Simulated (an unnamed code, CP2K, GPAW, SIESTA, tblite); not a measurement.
## Running liquid (Na,Li)Cl at 1300 K (154 atoms) with GPAW

How do the settings of GPAW change the result for liquid (Na,Li)Cl at 1300 K (154 atoms)? A plane-wave run serves as the yardstick.

Program: GPAW 26.7.0. Level of theory: the method is named at each step. Results are calculated unless marked as measured.

## 1. The structure

The cell holds 154 atoms: 36 Na, 41 Li and 77 Cl. Its edges and angles: a = 16.352 Å, b = 16.352 Å, c = 16.352 Å, α = 90.0°, β = 90.0°, γ = 90.0°. 154 atoms (36 Na, 41 Li, 77 Cl) placed at random at 1.46 g/cm³, melted at 1800 K for 10 ps at fixed volume with the Lennard-Jones and Coulomb ion parameters for SPC/E (Joung and Cheatham, J. Phys. Chem. B 112, 9020 (2008)), full charges. Snapshot at the end of a hold of 20 ps at 1300 K and fixed volume. Then every atom was moved at random, 0.03 Å r.m.s. a Cartesian component.

The yardstick, on the same geometry:

- method: Kohn-Sham DFT, PBE, PAW, plane waves (unnamed code); cutoff 420 eV, Γ point, fermi-dirac smearing of 0.05 eV; PAW set soft_2
- r.m.s. force component: 0.3027 eV/Å
- longest force: 1.62 eV/Å
- pressure: -1.353 GPa
- gap (highest filled to lowest empty level): 3.105 eV
- SCF cycles: 7
- time: 62 s on 8 threads of Arm Neoverse V2, shared host
- CPU time: 8 min

## 2. PBE, LCAO dzp, h 0.2 Å

Method: Kohn-Sham DFT, PBE, PAW, atomic orbitals (dzp).

run.py reads:

```python
import numpy as np
from ase.io import read
from gpaw import GPAW, FermiDirac
from ase.parallel import parprint as print

atoms = read("structure.xyz")
atoms.calc = GPAW(
    mode="lcao",
    basis="dzp",
    h=0.2,
    xc="PBE",
    kpts={"size": (1, 1, 1), "gamma": True},
    occupations=FermiDirac(0.05),
    maxiter=200,
    symmetry={"point_group": False},
    txt="gpaw.txt",
)
energy = atoms.get_potential_energy(force_consistent=True)
forces = atoms.get_forces()
print(f"energy {energy:.6f} eV")
print("forces (eV/A)")
for i, (a, f) in enumerate(zip(atoms, forces)):
    print(f"{i:4d} {a.symbol:2s} {f[0]:10.5f} {f[1]:10.5f} {f[2]:10.5f}")
print(f"Fermi level {atoms.calc.get_fermi_level():.4f} eV")
for k in range(len(atoms.calc.get_ibz_k_points())):
    for s in range(atoms.calc.get_number_of_spins()):
        e = atoms.calc.get_eigenvalues(kpt=k, spin=s)
        n = np.searchsorted(e, atoms.calc.get_fermi_level())
        print(f"k {k} spin {s} levels about the Fermi level:", np.round(e[max(n - 6, 0):n], 4).tolist(), "|", np.round(e[n:n + 6], 4).tolist())
```

structure.xyz reads:

```xyz
154
Lattice="16.35220 0.00000 0.00000 0.00000 16.35220 0.00000 0.00000 0.00000 16.35220" Properties=species:S:1:pos:R:3 pbc="T T T"
Na 9.06811 5.23172 10.38953
Na 0.87125 11.32096 0.49694
Na 0.35353 15.18024 3.30478
Na 3.79273 13.36760 2.38023
Na 3.71669 10.72296 15.02767
Na 5.14260 10.11694 1.98336
Na 6.27516 13.51460 14.37653
Na 13.98129 11.89770 9.92039
Na 9.90142 0.05036 2.26200
Na 0.97247 4.44175 14.47906
Na 16.00423 9.03279 7.28262
Na 7.73508 1.30392 11.01141
Na 14.71682 4.94965 7.18696
Na 0.52327 14.37146 14.23688
Na 11.62331 2.44351 10.29649
Na 7.02785 13.33914 9.62114
Na 8.30610 10.40916 15.65118
Na 6.86580 4.25942 3.71309
Na 7.88568 11.98289 6.01401
Na 1.95180 9.17571 9.56636
Na 14.14940 4.05453 13.34928
Na 7.56028 7.66068 6.69623
Na 10.06102 5.95629 13.81450
Na 7.75683 9.22493 11.00503
Na 4.18682 2.51072 14.60677
Na 12.23929 11.07306 1.72859
Na 6.86482 14.46581 1.26435
Na 0.50218 1.02185 7.65594
Na 16.06342 4.37160 1.96112
Na 2.92786 6.07566 6.24997
Na 6.48299 2.35717 7.64367
Na 0.34111 1.38405 11.71913
Na 1.98450 14.03885 9.96896
Na 11.16659 14.56114 15.28146
Na 9.48428 4.34380 0.85538
Na 11.13879 4.71418 4.82357
Li 15.19610 14.15724 5.98948
Li 2.37892 13.06819 6.72501
Li 13.87059 1.71894 4.12975
Li 6.29413 4.73004 13.25280
Li 8.47927 14.22363 12.84858
Li 1.09625 5.34930 10.42109
Li 1.06322 1.50179 0.56775
Li 2.89728 8.55089 3.58015
Li 12.86329 2.21392 0.67698
Li 15.63303 11.21646 3.55219
Li 9.15690 7.84104 2.52478
Li 5.08324 14.84714 6.37294
Li 2.87831 2.34098 9.48575
Li 9.57797 2.14688 14.30212
Li 5.77331 6.74119 16.32898
Li 2.70891 2.31727 4.71516
Li 13.55695 16.04805 13.42303
Li 6.16592 1.42967 16.25736
Li 12.98790 11.26618 5.45215
Li 3.55153 15.54898 13.12853
[... 94 atom lines left out ...]
Cl 1.14956 6.83996 8.09499
Cl 9.00794 3.02777 4.90337
Cl 6.02153 3.76526 1.18325
Cl 2.18547 4.60969 3.78553
```

Started as:

```
> OMP_NUM_THREADS=1 mpirun -np 2 gpaw python run.py > output.txt
```

Output:

```text
energy -495.852937 eV
forces (eV/A)
   0 Na   -0.28312    0.11502   -0.00098
   1 Na   -0.29867    0.02664   -0.30744
   2 Na    0.39205    0.05520   -0.22223
   3 Na   -0.85494    0.29343    0.27502
   4 Na   -0.49044    0.86038   -0.22994
   5 Na    0.74290   -0.57084   -0.04409
   6 Na   -0.57099   -0.74794   -0.24235
   7 Na    0.16622    0.05613    0.33242
   8 Na    0.18226    0.24737    0.26091
   9 Na    0.33372    0.04766   -0.14131
  10 Na    0.05147   -0.20379    0.10753
  11 Na   -0.40368   -0.22862    1.12298
  12 Na    0.14071   -0.13739    0.22676
  13 Na    0.30286   -0.20519    0.25421
  14 Na    0.23715   -0.31187   -0.01770
  15 Na   -0.11298   -0.09241    0.43298
  16 Na   -0.08005    0.18239    0.09250
  17 Na    0.07135    0.30090    0.63995
  18 Na    0.41464    0.38813   -0.41358
  19 Na    0.37091   -0.35565    0.15196
  20 Na   -0.16912    0.11127   -0.01868
  21 Na   -0.24116   -0.26845    0.11613
  22 Na    0.32223   -0.04284    0.09068
  23 Na    0.05143    0.13483    0.06249
[...]
146 Cl    0.04438   -0.12012   -0.22728
 147 Cl   -0.08708   -0.06608    0.24555
 148 Cl    0.29205   -0.01122    0.36214
 149 Cl    0.37062   -0.38274   -0.15599
 150 Cl    0.10517   -0.06211    0.22790
 151 Cl   -0.02819    0.09693    0.40019
 152 Cl   -0.05919   -0.11739    0.02608
 153 Cl    0.20817   -0.57258    0.15426
Fermi level 0.5149 eV
k 0 spin 0 levels about the Fermi level: [-1.2335, -1.145, -1.0873, -0.9973, -0.8619, -0.6654] | [2.2952, 2.8784, 3.0173, 3.1705, 3.234, 3.3541]
```

gpaw.txt:

```text
Input parameters:
  mode=LCAO(),
  basis={'default': 'dzp'},
  h=0.2,
  kpts=MonkhorstPack(size=(1, 1, 1), gamma=True),
  maxiter=200,
  occupations=Occupations(name='fermi-dirac', width=0.05, fixmagmom=False),
  symmetry=Symmetry(point_group=False),
  xc=XC(name='PBE')
Unit cell  # Å
| periodic |         x |         y |         z |   lengths |    angles |
|----------|-----------|-----------|-----------|-----------|-----------|
|      yes | 16.352200 |  0.000000 |  0.000000 | 16.352200 | 90.000000 |
|      yes |  0.000000 | 16.352200 |  0.000000 | 16.352200 | 90.000000 |
|      yes |  0.000000 |  0.000000 | 16.352200 | 16.352200 | 90.000000 |
Number of symmetries: 1
Symmetry operations  # r_c * U_cc + t_c -> r_c
|   | kind |            matrix            |
|---|------|------------------------------|
| 0 |  E   |  1, 0, 0,  0, 1, 0,  0, 0, 1 |
BZ-sampling:
  Number of BZ points: 1
  Number of IBZ points: 1
  Monkhorst-Pack size: [1, 1, 1]
  Monkhorst-Pack shift: [0, 0, 0]
[... lines left out ...]
      Number of RI-basis functions 0
Reference energy: -1134115.382016  # eV
eigensolver:
density mixing:
  MSR1-Mixer
occupation numbers:
  Fermi-Dirac:
    width: 0.0500  # eV
FastPoissonSolver using
    Stencil: 6*3+1=19 point O(h^6) finite-difference Laplacian
xc functional:
  name: PBE with 2 nearest neighbor stencil
interpolation: tri-quintic # 5. degree polynomial
convergence criteria:
- Maximum [total energy] change in last 3 cyles: 0.0005 eV / valence electron
- Maximum integral of absolute [dens]ity change: 0.0001 electrons / valence electron
- Maximum integral of absolute [eigenst]ate change: 4e-08 eV^2 / valence electron
maximum number of iterations: 200
SCF iterations
|iter     |      energy | eigst |  dens |
|---------|-------------|-------|-------|
|iter:   1| -498.744842 |      c|       |
|iter:   2| -497.810732 |      c| -1.27 |
|iter:   3| -495.438959 |      c| -1.29 |
|iter:   4| -495.834492 |      c| -1.81 |
|iter:   5| -495.852955c|      c| -2.41 |
|iter:   6| -495.852950c|      c| -3.28 |
|iter:   7| -495.852936c|      c| -3.79 |
|iter:   8| -495.852937c|      c| -4.40c|
Converged in 8 steps
Energy contributions relative to reference atoms: (reference = -1134115.382016)
Energy contributions:
  Kinetic:         681.866596
  Coulomb:        -696.628131
  Zero:             10.352779
  External:          0.000000
  Xc:             -491.444181
  Entropy:          -0.000000
  Spinorbit:         0.000000
  ----------------------------
  Free energy:    -495.852937
  Extrapolated:   -495.852937
dipole moment: (-138.427203, 77.233948, -49.679315)  # |e|*Ang
Fermi level: 0.515
Eigenvalues  # (at kpt = [0.000, 0.000, 0.000])
| band index |      eig [eV] | occ [0-2] |
|------------|---------------|-----------|
|          0 |       -24.519 |     2.000 |
|        ... |               |           |
|        408 |        -1.359 |     2.000 |
|        409 |        -1.327 |     2.000 |
[...]
|        423 |         3.536 |     0.000 |
|        ... |               |           |
|        503 |         6.369 |     0.000 |
Gap: 2.961 eV
Transition (v -> c):
  (s=0, k=0, n=415, [0.00, 0.00, 0.00]) -> (s=0, k=0, n=416, [0.00, 0.00, 0.00])
No difference between direct/indirect transitions
```

Banners, paths, timers and routine set-up lines are dropped from the logs unmarked, and long logs keep their key lines alone; longer cuts are marked.

Numbers from this run, and their distance from the reference:

```
r.m.s. force component                           : 0.3266 eV/Å
r.m.s. difference of force components            : 44.05 meV/Å
longest difference of force vectors              : 230.8 meV/Å
force difference over r.m.s. force               : 14.55 %
slope of forces against the reference's          : 1.072
correlation of force components                  : 0.9931
gap (highest filled to lowest empty level) : 2.961 eV
gap difference                                   : -0.1444 eV
```

Length of the force difference by element (eV/Å):

```
element  atoms   mean  most
     Cl     77  0.069  0.23
     Li     41  0.076  0.21
     Na     36  0.043  0.12
```

Levels nearest the highest filled one (eV from it): -0.57, -0.48, -0.42, -0.33, -0.20, 0.00, 2.96, 3.54, 3.68, 3.84, 3.90, 4.02.

The surroundings of Cl89, which bears the longest force, nearest first, numbered as they follow in the input and with coordinates relative to it.

```
 atom      x      y      z  distance (Å)     Fx     Fy  Fz (eV/Å)
 Cl89   0.00   0.00   0.00          0.00  -0.57   1.37       0.77
 Li54   0.69   2.02   1.22          2.46   1.02   0.15      -0.16
  Na7   0.80  -2.24  -0.66          2.47  -0.57  -0.75      -0.24
 Li56  -1.92  -0.21  -1.90          2.71  -0.14  -0.34       0.41
 Na27   1.39  -1.29   2.58          3.21   0.31  -0.26       0.10
 Na25  -1.29   3.10  -0.43          3.39  -0.62   0.21      -0.43
Cl147   1.09  -0.47  -3.27          3.48   0.04  -0.12      -0.23
Cl115   3.07  -1.80   0.60          3.61   0.00  -0.07      -0.40
 Cl80   1.40   3.13  -1.21          3.64  -0.35  -0.08       0.14
 Cl92  -2.38  -2.55  -1.27          3.71   0.60   0.22      -0.06
```

Atoms are counted from 1 here, from 0 in the log.

Forces lie 15 % from the reference's.

## 3. PBE, LCAO sz(dzp), h 0.2 Å

Method: Kohn-Sham DFT, PBE, PAW, atomic orbitals (sz(dzp)).

Edit run.py of step 2 so:

```diff
@@ -3,3 +3,2 @@
 from gpaw import GPAW, FermiDirac
-from ase.parallel import parprint as print
 
@@ -8,3 +7,3 @@
     mode="lcao",
-    basis="dzp",
+    basis="sz(dzp)",
     h=0.2,
```

structure.xyz is that of step 2.

Started as:

```
> OMP_NUM_THREADS=1 python run.py > output.txt
```

Output:

```text
energy -438.484032 eV
forces (eV/A)
   0 Na   -0.40469    0.09829   -0.10360
   1 Na   -0.33876   -0.02591   -0.30812
   2 Na    0.35715    0.07053   -0.16531
   3 Na   -0.92778    0.37284    0.45639
   4 Na   -0.46801    0.94479   -0.28809
   5 Na    0.86915   -0.65029   -0.04375
   6 Na   -0.71220   -0.71064   -0.25681
   7 Na    0.17065    0.00573    0.36142
   8 Na    0.21484    0.33006    0.38485
   9 Na    0.48419    0.10889   -0.13558
  10 Na   -0.12731   -0.23261    0.13249
  11 Na   -0.35952   -0.10590    1.32813
  12 Na    0.15035   -0.19472    0.28178
  13 Na    0.25372   -0.27067    0.29456
  14 Na    0.31386   -0.42903   -0.00223
  15 Na   -0.07984   -0.06224    0.37971
  16 Na   -0.10300    0.21944    0.06823
  17 Na    0.17934    0.36841    0.60954
  18 Na    0.57418    0.50237   -0.51740
  19 Na    0.44442   -0.37875    0.18450
  20 Na   -0.23283    0.07339   -0.04251
  21 Na   -0.29294   -0.32503    0.12548
  22 Na    0.35411   -0.09679    0.08878
  23 Na    0.05513    0.10985    0.00581
[...]
146 Cl    0.08585   -0.16312   -0.32157
 147 Cl   -0.04257   -0.11145    0.22286
 148 Cl    0.29903   -0.01843    0.33047
 149 Cl    0.36819   -0.26945   -0.14346
 150 Cl    0.19361   -0.04015    0.21451
 151 Cl   -0.26919    0.12949    0.33957
 152 Cl   -0.03383   -0.05382    0.01697
 153 Cl    0.12795   -0.51831    0.22892
Fermi level 1.2627 eV
k 0 spin 0 levels about the Fermi level: [-0.52, -0.4078, -0.3775, -0.1426, 0.0265, 0.0978] | [2.4824, 3.2173, 3.3174, 3.4497, 3.5341, 3.6725]
```

gpaw.txt:

```text
Input parameters:
  mode=LCAO(),
  basis={'default': 'sz(dzp)'},
  h=0.2,
  kpts=MonkhorstPack(size=(1, 1, 1), gamma=True),
  maxiter=200,
  occupations=Occupations(name='fermi-dirac', width=0.05, fixmagmom=False),
  symmetry=Symmetry(point_group=False),
  xc=XC(name='PBE')
Unit cell  # Å
| periodic |         x |         y |         z |   lengths |    angles |
[... lines left out ...]
  Fermi-Dirac:
[... lines left out ...]
convergence criteria:
- Maximum [total energy] change in last 3 cyles: 0.0005 eV / valence electron
[... lines left out ...]
Converged in 8 steps
[... lines left out ...]
  Free energy:    -438.484032
  Extrapolated:   -438.484032
dipole moment: (-137.113456, 79.557436, -48.973477)  # |e|*Ang
Fermi level: 1.263
Eigenvalues  # (at kpt = [0.000, 0.000, 0.000])
| band index |      eig [eV] | occ [0-2] |
|------------|---------------|-----------|
|          0 |       -24.064 |     2.000 |
|        ... |               |           |
|        408 |        -0.610 |     2.000 |
|        409 |        -0.561 |     2.000 |
[...]
|        423 |         3.874 |     0.000 |
|        ... |               |           |
|        503 |         7.487 |     0.000 |
Gap: 2.385 eV
Transition (v -> c):
  (s=0, k=0, n=415, [0.00, 0.00, 0.00]) -> (s=0, k=0, n=416, [0.00, 0.00, 0.00])
No difference between direct/indirect transitions
```

Against the reference:

| Quantity | Value |
| --- | --- |
| r.m.s. force component | 0.3606 eV/Å |
| r.m.s. difference of force components | 116.4 meV/Å |
| longest difference of force vectors | 626.6 meV/Å |
| force difference over r.m.s. force | 38.47 % |
| slope of forces against the reference's | 1.136 |
| correlation of force components | 0.9533 |
| gap (highest filled to lowest empty level) | 2.385 eV |
| gap difference | -0.7204 eV |

This is a coarse setting, run to see what it loses.

Against the first run (15 %), the force difference from the reference is 38 %, with 601 basis functions against 1818: the smaller basis costs accuracy.

## 4. All runs compared

Differences are against the plane-wave reference, forces as r.m.s. over components; share is that over the reference's r.m.s. force, slope the least-squares factor from reference forces to these. Total energies of different programs have different zeros and aren't compared.

```
                                     run  Δ force, r.m.s. (meV/Å)  share (%)  slope  Δ gap (eV)  cores  CPU time  memory (GiB)
                               reference                        -          -      -           -      8     8 min           6.6
             GPAW PBE, LCAO dzp, h 0.2 Å                     44.0       14.6  1.072      -0.144      2         -             -
GPAW PBE, LCAO sz(dzp), h 0.2 Å (coarse)                      116       38.5  1.136      -0.720      1         -             -
```

Rows marked coarse were listed beforehand as settings not expected to be converged; some can still land near the reference.

CPU time is summed over cores on a shared host, where runs went side by side, so it is rough.

## 5. What came out

| Property | Result |
| --- | --- |
| nearest in forces | GPAW PBE, LCAO dzp, h 0.2 Å, 15 % |

The PBE run in local orbitals, coarse settings apart, differs by 15 % (GPAW PBE, LCAO dzp, h 0.2 Å); basis, grid and potentials can all enter. Runs with settings chosen to be coarse differ by 38 % (GPAW PBE, LCAO sz(dzp), h 0.2 Å), their programs' other errors included. At the same functional, gaps differ from the reference's 3.10 eV by between -0.72 and -0.14 eV. The potentials hold different valence shells: 986 electrons in the reference, 832 in GPAW; this bears on differences. The frame stands for 1300 K, but pressures are static and levels are smeared at 580 K. The network of bonds at the start is that of the classical potential that made the cell, and needn't be the one that DFT or experiment would give. The ion parameters were fitted for water, not for melts, so the starting structure of this cell may lie well off the real melt's. The electronic-structure runs sample only Γ, in a cell whose shortest periodic width is 16 Å.

[Also dropped from logs without a mark: logging warnings of Python, and SIESTA's first energy breakdown and zero terms.]

[Logs are printed without paths, hosts, clocks, repeated set-up lines and the standing remarks that a program may print on its own settings, such as how far it seeks lower states.]

[Hosts, paths, dates, database ids (printed as entryN), source tags and the programs' standing remarks are cut or masked in the printed files.]
